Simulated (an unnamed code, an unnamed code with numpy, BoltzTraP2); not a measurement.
## WS2 (Tungstenite): polar coupling, polarons and model mobilities

Estimate the carrier mobilities of WS2 (Tungstenite) from masses, dielectric constants, phonons and deformation potentials.

Program: the unnamed code. Level of theory: DFT PBEsol, scalar-relativistic, plane waves, PAW. Results are calculated unless marked as measured.

**What experiment says.**

For WS2, 2H (bulk reference crystal, 300 K), “Extraordinary room-temperature photoluminescence in WS2 monolayers” (2012, arxiv:1208.1325) quotes earlier work: Raman mode (A1g (out-of-plane)) 421 cm⁻¹ [bulk reference value quoted for comparison, source not stated].

The database entry behind the starting cell differs from later determinations by our own check (an axis about 1.4 % long against later determinations), so it need not match the best structure at ambient conditions.

## (1) Starting point

The structure is hexagonal, space group P6_3/mmc (No. 194). Conventional cell: a = 3.180 Å, b = 3.180 Å, c = 12.500 Å, α = 90.00°, β = 90.00°, γ = 120.00°. Nearest to W lie 6 S at 2.41 Å. Nearest to S lie 3 W at 2.41 Å. Farther neighbours and most contacts between anions are not listed.

## (2) Run at the given cell

The cell keeps its given size, so that the results do not carry the functional's error in volume. The ions relax in it.

Input file input.yaml:

```yaml
crystal:
  lattice:
    - [3.18, 0.0, 0.0]
    - [-1.59, 2.753961, 0.0]
    - [0.0, 0.0, 12.5]
  atoms:
    - { symbol: W, position: [0.333333, 0.666667, 0.25] }
    - { symbol: W, position: [0.666667, 0.333333, 0.75] }
    - { symbol: S, position: [0.333333, 0.666667, 0.625] }
    - { symbol: S, position: [0.666667, 0.333333, 0.125] }
    - { symbol: S, position: [0.333333, 0.666667, 0.875] }
    - { symbol: S, position: [0.666667, 0.333333, 0.375] }
kpoints:
  mp_grid: { grid: [12, 12, 4] }
hamiltonian:
  xc: pbesol
scf:
  occupations: { method: gaussian, width: 0.02 }
output:
  forces: true
  stress: true
  eigenvalues: true
  populations: true
relax:
  adjacent_minimum: "off"
  f_tol: 0.001
  max_steps: 60
```

On the command line:

```bash
$ dft run input.yaml --threads 4 --pin off --max-ram 16384MiB --backend cpu --events-out ev --progress --plain --runs-dir out
```

Numbers of over 12 decimals in the logs are rounded to 6 here.

Log:

```text
[...]
- { symbol: S, position: [0.333333, 0.666667, 0.625610] }
    - { symbol: S, position: [0.666667, 0.333333, 0.125610] }
    - { symbol: S, position: [0.333333, 0.666667, 0.874390] }
    - { symbol: S, position: [0.666667, 0.333333, 0.374390] }
--- Löwdin populations: 6 sites ---
  site symbol       q [e]
     0      W     13.5603
     1      W     13.5603
     2      S      6.0999
     3      S      6.0999
     4      S      6.0999
     5      S      6.0999
  spilling = 0.009225 (of n_electrons = 52.000000)
[key lines of the parts left out:]
SCF converged after 4 iterations
Free energy (F): -24058.136480 eV
Fermi energy:    11.685386 eV
P = ⅓ Tr σ = -1.9222 GPa (-19.222 kbar)
```

Wall time 3.8 s (4 threads of AMD EPYC 9R45, shared host); peak memory 0.68 GiB; 14 s of CPU time.

Relaxation path:

```tsv
step	energy less that of the first step (eV)	largest force component (eV/Å)
1	0.0000	0.1531
2	-0.0016	0.0881
3	-0.0023	0.0003
4	-0.0023	0.0003
```

Forces are held to the 24 operations that the run works with; a distortion that breaks them can't arise in this run.

This step gave:

```yaml
free_energy: -24058.1365 eV
pressure: -1.922 GPa
energy_per_atom: -4009.6894 eV
volume_per_atom: 18.24 Å³/atom
vbm_k: 0, 0, 0
cbm_k: 0.1667, 0.1667, 0
gap_on_the_ground_state_mesh: 1.007 eV
direct_gap_on_the_ground_state_mesh: 1.708 eV
```

The relaxation ends 0.4 meV an atom lower, with a largest force component of 2.7e-4 eV/Å.

## (3) Curvature at the band edges

The curvature is taken from levels at small steps around each extremum, in 13 directions and at two step lengths.

Input file input.yaml:

```yaml
crystal:
  lattice:
    - [3.1800001247, 0.0, 0.0]
    - [-1.5900000623, 2.753960892, 0.0]
    - [0.0, 0.0, 12.5]
  atoms:
    - { symbol: W, position: [0.3333333333, 0.6666666667, 0.25] }
    - { symbol: W, position: [0.6666666667, 0.3333333333, 0.75] }
    - { symbol: S, position: [0.3333333333, 0.6666666667, 0.625609959] }
    - { symbol: S, position: [0.6666666667, 0.3333333333, 0.125609959] }
    - { symbol: S, position: [0.3333333333, 0.6666666667, 0.874390041] }
    - { symbol: S, position: [0.6666666667, 0.3333333333, 0.374390041] }
kpoints:
  mp_grid: { grid: [12, 12, 4] }
hamiltonian:
  xc: pbesol
scf:
  occupations: { method: gaussian, width: 0.01 }
  n_extra_bands: 12
output:
  eigenvalues: true
  eigenstates:
    kpoints:
      - [0.173944354, 0.173944354, 0.0]
      - [0.177993256, 0.171919903, 0.0]
      - [0.173944354, 0.177450806, 0.0]
      - [0.173944354, 0.173944354, 0.015915494]
      - [0.17680736, 0.174992287, 0.0]
      - [0.17680736, 0.170033415, 0.0]
      - [0.17680736, 0.172512851, 0.011253954]
      - [0.17680736, 0.172512851, -0.011253954]
      [... 151 more points cut here ...]
checkpoint:
  read: start.run
  write: ck
  compress: false
  write_wavefunctions: false
  write_every: 100000
```

Log:

```text
Warning: checkpoint.read: basis.xc_grid differs: saved 2, current 1 (points along each axis for each point of the dense box; where the key is left out runs that use forces, runs that use the stress, dielectric runs by a finite field, finite-displacement phonons, runs of phonons.displacement_patterns under a GGA or a meta-GGA, phonons by method: dfpt, dielectric runs by the response, runs on support functions, runs on [...]
[...]
--- Band table (eV; the first three rows and the last of 57) ---
  k-point 0: bands = [... 22 lower, 8.8639, 9.6188, 10.0604, 11.1820, 13.4016, 13.4016, 13.4078, 13.4078, ... 8 higher]
  k-point 1: bands = [... 22 lower, 8.8579, 9.0878, 10.4709, 11.1077, 13.4003, 13.4003, 13.4032, 13.4032, ... 8 higher]
  k-point 2: bands = [... 22 lower, 8.8434, 8.8434, 10.8744, 10.8744, 13.3992, 13.3992, 13.3992, 13.3992, ... 8 higher]
  k-point 56: bands = [... 22 lower, 8.1608, 8.1608, 10.4787, 10.4787, 12.2802, 12.2802, 13.7919, 13.7919, ... 8 higher]
[key lines of the parts left out:]
SCF converged after 3 iterations
Free energy (F): -24058.136533 eV
Fermi energy:    11.685656 eV
```

Elapsed: 3.5 s, on 4 threads; peak memory 0.71 GiB; 13 s of CPU time.

Numbers from this step:

```
gap                             : 1.002 eV
least direct gap at the extrema : 1.708 eV
```

Principal masses from central differences at 0.008 and 0.03 1/Å; none where several bands meet, where no mass tensor could be fitted or where the gap at the point is too small for a parabola. Band extrema:

```tsv
band	point	k1	k2	k3	valleys in the zone	degeneracy	E - E_VBM (eV)	direct gap there (eV)	m1 (m_e)	m2 (m_e)	m3 (m_e)	DOS mass of one valley (m_e)	conductivity mass (m_e)	non-parabolicity (1/eV)
conduction	Γ-K 0.52	0.1739	0.1739	0	6	1	1.002	2.545	0.516	0.537	0.591	0.547	0.546	-
conduction	K	0.3333	0.3333	0	2	2	1.098	1.708	-	-	-	-	-	-
valence	Γ	0	0	0	1	1	0	2.22	0.622	0.622	0.822	0.683	0.677	-
```

The refined gap is 1.002 eV, 6 meV under the value on the ground-state mesh, which misses an extremum. Spin–orbit coupling is left out, and with these heavy atoms it can move the edges and change the masses.

## (4) Deformation potentials

Levels of different cells share no zero. Differences between bands need none; single edges are taken against the potential at the nuclei and a deep semicore band.

This step: DFT PBEsol, scalar-relativistic, plane waves, PAW (unnamed code with numpy post-processing).

This step gave:

- modulus for uniform scaling (Voigt): 66.1 GPa
- conduction volume potential: 4.006 eV, from the deepest semicore band
- valence volume potential: 2.508 eV, from the deepest semicore band
- longitudinal constants: 228.6, 228.6, 26.1 GPa, along x, y and z of the run's Cartesian frame, ions relaxed
- effective acoustic potentials: 3.88, 4.68 eV, electrons and holes, as the scattering model takes them: the volume part, with a shear part where a uniaxial potential or b and d were obtained; below cubic symmetry the r.m.s. over the strain directions that were run, each counted once
- bulk modulus: 22.9 GPa
- volume deformation potential of the gap: 1.498 eV, dE_gap/dlnV
- pressure coefficient of the gap: -187.2 meV/GPa

Central differences at +-0.005; hydro per unit volume strain; mean over a degenerate set; potential at the nuclei: smooth potential under a Gaussian of 0.2 Å, mean over atoms; neither reference gives absolute potentials. Deformation, by row:

```tsv
strain	band	point	kx (Å⁻¹)	ky (Å⁻¹)	kz (Å⁻¹)	dE/d(strain), from the electrostatic potential at the nuclei (eV)	the same from the deepest semicore band (eV)	lowest branch less the mean (eV)	highest branch less the mean (eV)
hydro	conduction	Γ-K 0.52	-0.687	0	0	3.126	4.006	-	-
hydro	conduction	K	-1.317	0	0	-4.424	-3.545	0	0
hydro	valence	Γ	0	0	0	1.628	2.508	-	-
xx	conduction	Γ-K 0.52	-0.687	0	0	4.683	5.919	-	-
xx	conduction	Γ-K 0.52	-0.344	-0.595	0	3.676	4.911	-	-
xx	conduction	K	-1.317	0	0	-6.688	-5.452	-0.022	0.022
xx	valence	Γ	0	0	0	4.324	5.56	-	-
zz	conduction	Γ-K 0.52	-0.687	0	0	1.365	1.531	-	-
zz	conduction	K	-1.317	0	0	0.108	0.274	0	0
zz	valence	Γ	0	0	0	-3.75	-3.584	-	-
```

One per cent more volume, by uniform scaling, moves the gap of 1.00 eV by +15 meV.

## (5) Zone-centre phonons and dielectric response

The response to fields and displacements at Γ gives ε∞, the Born charges and the optical modes.

This step: DFT PBEsol, scalar-relativistic, plane waves, PAW (unnamed code).

input.yaml, the sections that differ from step 3:

```yaml
scf:
  occupations: { method: fixed }
output:
  eigenvalues: true
phonons:
  method: dfpt
  dielectric: true
  rigid_motions: translations
# crystal, kpoints, hamiltonian: as in step 3
# checkpoint: removed
```

Log:

```text
[...]
Crystal: 6 atoms, lattice volume = 109.470 Å³
Basis set: ecut = 420 eV, 2129 PW (Γ), exchange–correlation on 48×48×180 points (8 copies of the dense FFT grid, shifted against one another)
Bands: 32, of which v1, the nominal top of the filled ones, is band 26 counted from 1 (25 counted from 0)
Symmetry: 24 space group operations
k-points: 164 of 576 (irreducible under 2 space group operations, time reversal used)
[...]
ω (cm⁻¹)  modes    IR ((D/Å)²/amu)
[...]
optical modes at Γ + LO–TO along q̂ = [0.0000, 1.0000, 0.0000]:
      ω (cm⁻¹)  modes    IR ((D/Å)²/amu)
[...]
optical modes at Γ + LO–TO along q̂ = [0.0000, 0.0000, 1.0000]:
      ω (cm⁻¹)  modes    IR ((D/Å)²/amu)
[...]
413.23      1             0.0000
        415.09      1             0.0000
        430.47      1             0.2219
        431.71      1             0.0000
[key lines of the parts left out:]
SCF converged after 9 iterations
Free energy (F): -24058.136480 eV
Fermi energy:    11.182016 eV
```

Wall time 75 s (4 threads); peak memory 2.6 GiB.

Numbers from this step:

```
point group : 6/mmm
```

ε∞:

```
13.85  0.00  0.00
 0.00 13.85  0.00
 0.00  0.00  5.74
```

ε₀ (ions relaxed, fixed cell):

```
13.91  0.00  0.00
 0.00 13.91  0.00
 0.00  0.00  5.77
```

Born charge (rows field, columns displacement) (e), principal values of the symmetric part by kind of site:

```tsv
atom	atoms with these values	low	middle	high	mean
W1	2	-0.6233	-0.6233	-0.4782	-0.5749
S3	4	0.2391	0.3117	0.3117	0.2875
```

In full for W1:

```
-0.6233  0.0000  0.0000
 0.0000 -0.6233  0.0000
 0.0000  0.0000 -0.4782
```

No LO-TO term; unit eigenvectors of the mass-weighted matrix. Modes at Γ, with each element's share of the kinetic energy:

```tsv
mode	frequency (cm⁻¹)	symmetry	W %	S %
1	0.0	-	74	26
2	0.0	-	74	26
3	0.0	-	74	26
4	21.2	E2g	74	26
5	21.2	E2g	74	26
6	31.2	B1g	75	25
7	291.6	-	0	100
8	291.6	-	0	100
9	293.1	-	0	100
10	293.1	-	0	100
11	349.9	-	26	74
12	349.9	-	26	74
13	350.0	-	26	74
14	350.0	-	26	74
15	413.2	B2u	0	100
16	415.1	A1g	0	100
17	429.6	A2u	26	74
18	431.7	B1g	25	75
```

Displacements in mode 4 (21.2 cm⁻¹), the largest set to 1:
```
W1   1.00 -0.08  0.00
W2  -1.00  0.08  0.00
S3  -0.99  0.08  0.00
S4   0.99 -0.08  0.00
S5  -0.99  0.08  0.00
S6   0.99 -0.08  0.00
```

Displacements in mode 17 (429.6 cm⁻¹), the largest set to 1:
```
W1   0.00  0.00 -0.35
W2   0.00  0.00 -0.35
S3   0.00  0.00  1.00
S4   0.00  0.00  1.00
S5   0.00  0.00  1.00
S6   0.00  0.00  1.00
```

The ions add only 0.05 to the dielectric constant, as the Born charges are small.

## (6) Models fed with these numbers

The masses and dielectric data now enter closed formulas: Feynman's polaron for polar coupling, and, with the potentials and the stiffness, relaxation times for acoustic, polar and impurity scattering.

This step: DFT PBEsol, scalar-relativistic, plane waves, PAW (unnamed code with numpy post-processing).

This step gave:

```yaml
electron_hydrogenic_level: 59.3 meV, effective-mass donor or acceptor, conductivity mass and static constant
electron_bohr_radius: 10.8 Å
froehlich_estimate_of_the_gap_shift: -0.5 meV, zero-point, weak-coupling estimate
```

Parabolic valleys; elastic rates added, polar scattering with in-scattering (Rode's ladder). Electrons at 300 K, model:

```tsv
n = N_ionised (cm^-3)	mobility (cm²/Vs)	|S| (uV/K)	conductivity (S/cm)	power factor (uW/cm K²)
1.00e15	2430	1126	0.389	0.494
1.00e16	2030	944	3.25	2.9
1.00e17	1240	780	19.9	12.1
1.00e18	516	622	82.7	32
1.00e19	203	427	325	59.2
1.00e20	146	197	2340	90.7
```

Parabolic valleys; elastic rates added, polar scattering with in-scattering (Rode's ladder). Holes at 300 K, model:

```tsv
n = N_ionised (cm^-3)	mobility (cm²/Vs)	|S| (uV/K)	conductivity (S/cm)	power factor (uW/cm K²)
1.00e15	1050	999	0.169	0.168
1.00e16	942	811	1.51	0.993
1.00e17	669	640	10.7	4.39
1.00e18	334	480	53.5	12.3
1.00e19	141	300	225	20.2
1.00e20	66.5	119	1070	15.2
```

Isotropic Froehlich model, one effective LO mode; binding, v, w, mass and radius near 0 K, while the mobility takes v and w at 300 K. Polarons, by row:

```tsv
carrier	Froehlich alpha	alpha hw (meV)	Feynman binding energy (meV)	v	w	model mass v²/w² (band masses)	radius (Å)	Hellwarth mobility at 300 K (cm²/Vs)
electron	0.00484	0.227	0.228	2.95	2.95	1	452	14800
hole	0.00541	0.253	0.254	2.95	2.95	1	383	10700
```

300 K, model. The mobility by carriers; values in cm²/Vs:

```tsv
carriers (cm^-3)	electron, mobility	hole, mobility
1.0e15	2430	1050
1.0e16	2030	942
1.0e17	1240	669
1.0e18	516	334
1.0e19	203	141
1.0e20	146	66.5
```

Models at n = N_ionised = 1e16 cm^-3; no intervalley or optical deformation scattering. The electron mobility by temperature; values in cm²/Vs:

```tsv
temperature (K)	Hellwarth polaron	acoustic	polar optical	impurity	total
100	2.6e5	15400	1.2e6	9650	4360
150	59500	8360	1.9e5	15500	3760
200	29500	5430	66600	22000	3040
300	14800	2960	22400	36300	2030
400	10500	1920	13000	52100	1440
500	8400	1370	9480	69200	1090
700	6380	830	6770	1.1e5	697
```

Models at n = N_ionised = 1e16 cm^-3; no intervalley or optical deformation scattering. Table of hole mobility by temperature; values in cm²/Vs:

```tsv
temperature (K)	Hellwarth polaron	acoustic	polar optical	impurity	total
100	1.9e5	6120	9.0e5	8380	2570
150	43000	3330	1.3e5	13600	1990
200	21300	2170	48100	19200	1510
300	10700	1180	16200	31800	942
400	7570	766	9370	45800	648
500	6070	548	6850	60900	479
700	4610	331	4890	93900	299
```

Formulas: α = (e²/4πε₀ħ)(1/ε∞ − 1/ε₀)√(m/2ħω) with the density-of-states mass of one valley; Feynman's variational v and w at temperature (Ōsaka), with Hellwarth's mobility on the conductivity mass; acoustic rate ∝ D² kT g(E)/C; Brooks–Herring impurities; elastic rates added at each energy, and the polar term solved with its in-scattering on Rode's ladder of energies E ± ħω; hydrogenic level 13.6 eV · m/ε₀² on the conductivity mass.

The models took:

| Quantity | Value |
| --- | --- |
| masses from | DFT PBEsol, scalar-relativistic, plane waves, PAW  |
| coupling from | DFT PBEsol, scalar-relativistic, plane waves, PAW  |
| ε∞ | 11.15  |
| ε static | 11.19  |
| LO energy | 46.78 meV, effective (Hellwarth-Biaggio B) |
| longitudinal modulus | 161.1 GPa |
| potential reference | deepest semicore band  |
| electron DOS mass | 0.547 m_e, one valley and band |
| electron conductivity mass | 0.546 m_e |
| electron valleys or bands | 6  |
| electron deformation potential | 3.88 eV (0.5 at least) |
| hole DOS mass | 0.683 m_e, one valley and band |
| hole conductivity mass | 0.677 m_e |
| hole valleys or bands | 1  |
| hole deformation potential | 4.68 eV (0.5 at least) |

## (7) Summary of results

```
electron polaron                           : α = 0.00484, binding 0.228 meV, Hellwarth mobility (polar modes) 14800 cm²/Vs at 300 K
hole polaron                               : α = 0.00541, binding 0.254 meV, Hellwarth mobility (polar modes) 10700 cm²/Vs at 300 K
electron mobility, model, 300 K, 1e17 cm⁻³ : 1240 cm²/Vs
hole mobility, model, 300 K, 1e17 cm⁻³     : 669 cm²/Vs
electron hydrogenic level                  : 59.3 meV, effective-mass donor or acceptor, conductivity mass and static constant
electron bohr radius                       : 10.8 Å
Fröhlich estimate of the gap shift         : -0.5 meV, zero-point, weak-coupling estimate
```

**Reading.** Both carriers couple weakly to the polar modes (α under 1), and a band picture holds. Two models stand side by side: the polaron model dresses the carrier and counts polar modes alone, while the relaxation-time model keeps the bare mass and adds acoustic and impurity scattering, so their mobilities need not agree. Hellwarth's formula also reads low where kT is well under the phonon energy, by about 3kT/2ħω. For electrons at 300 K and 1e16 cm⁻³ the acoustic scattering limits the model's mobility. For holes at 300 K and 1e16 cm⁻³ the acoustic scattering limits the model's mobility. The pressure coefficient in the table follows from the strain along each axis, since pressure strains this cell unevenly. These are closed-form models on parabolic, isotropic bands, good for trends. They leave out intervalley, optical deformation and piezoelectric scattering, so where polar coupling is weak the mobilities can be several times too high, for holes up to ten times. The order of the valleys is fragile: by their volume potentials in PBEsol the K valley drops below the Γ–K at 0.52 valley at a volume change of about +1.3 %. Semilocal functionals usually give gaps that are too small, and light masses that are too light along with them. Spin–orbit coupling is left out, which can shift and split bands of the heavier elements. The cell is held at the given size, where this functional leaves a pressure of -1.9 GPa; gaps, masses and elastic constants belong to that cell. If the crystal is layered, the relaxed spacing and all that follows from it lack the dispersion forces that bind the layers. Below cubic symmetry pressure strains the axes unequally, so the pressure coefficient is built from the potentials along the axes and differs from −a/B.

Computed beside measured:

```
                             quantity  measured        PBEsol
Raman mode, A1g (out-of-plane) (cm⁻¹)       421  415 (-1.4 %)
```

Measured values from arxiv:1208.1325 (2012).

Verdict: The Raman mode is off by -1.4 %: good agreement. The grades are ours: good and fair within 3 and 7 % for the Raman mode. 1 further measured lines are left out: they lack a usable label, or no computed mode of their label or degeneracy could be paired (by label, or within 15 % without labels). Zero-point motion and thermal motion (measured at up to 300 K) are not in the computed Raman mode.

[Launcher and loader lines and one remark on files are left out of these logs.]

[Logs are printed without paths, hosts, clocks, repeated set-up lines and the standing remarks that a program may print on its own settings, such as how far it seeks lower states.]

[Hosts, paths, dates, database ids (printed as entryN), source tags and the programs' standing remarks are cut or masked in the printed files.]
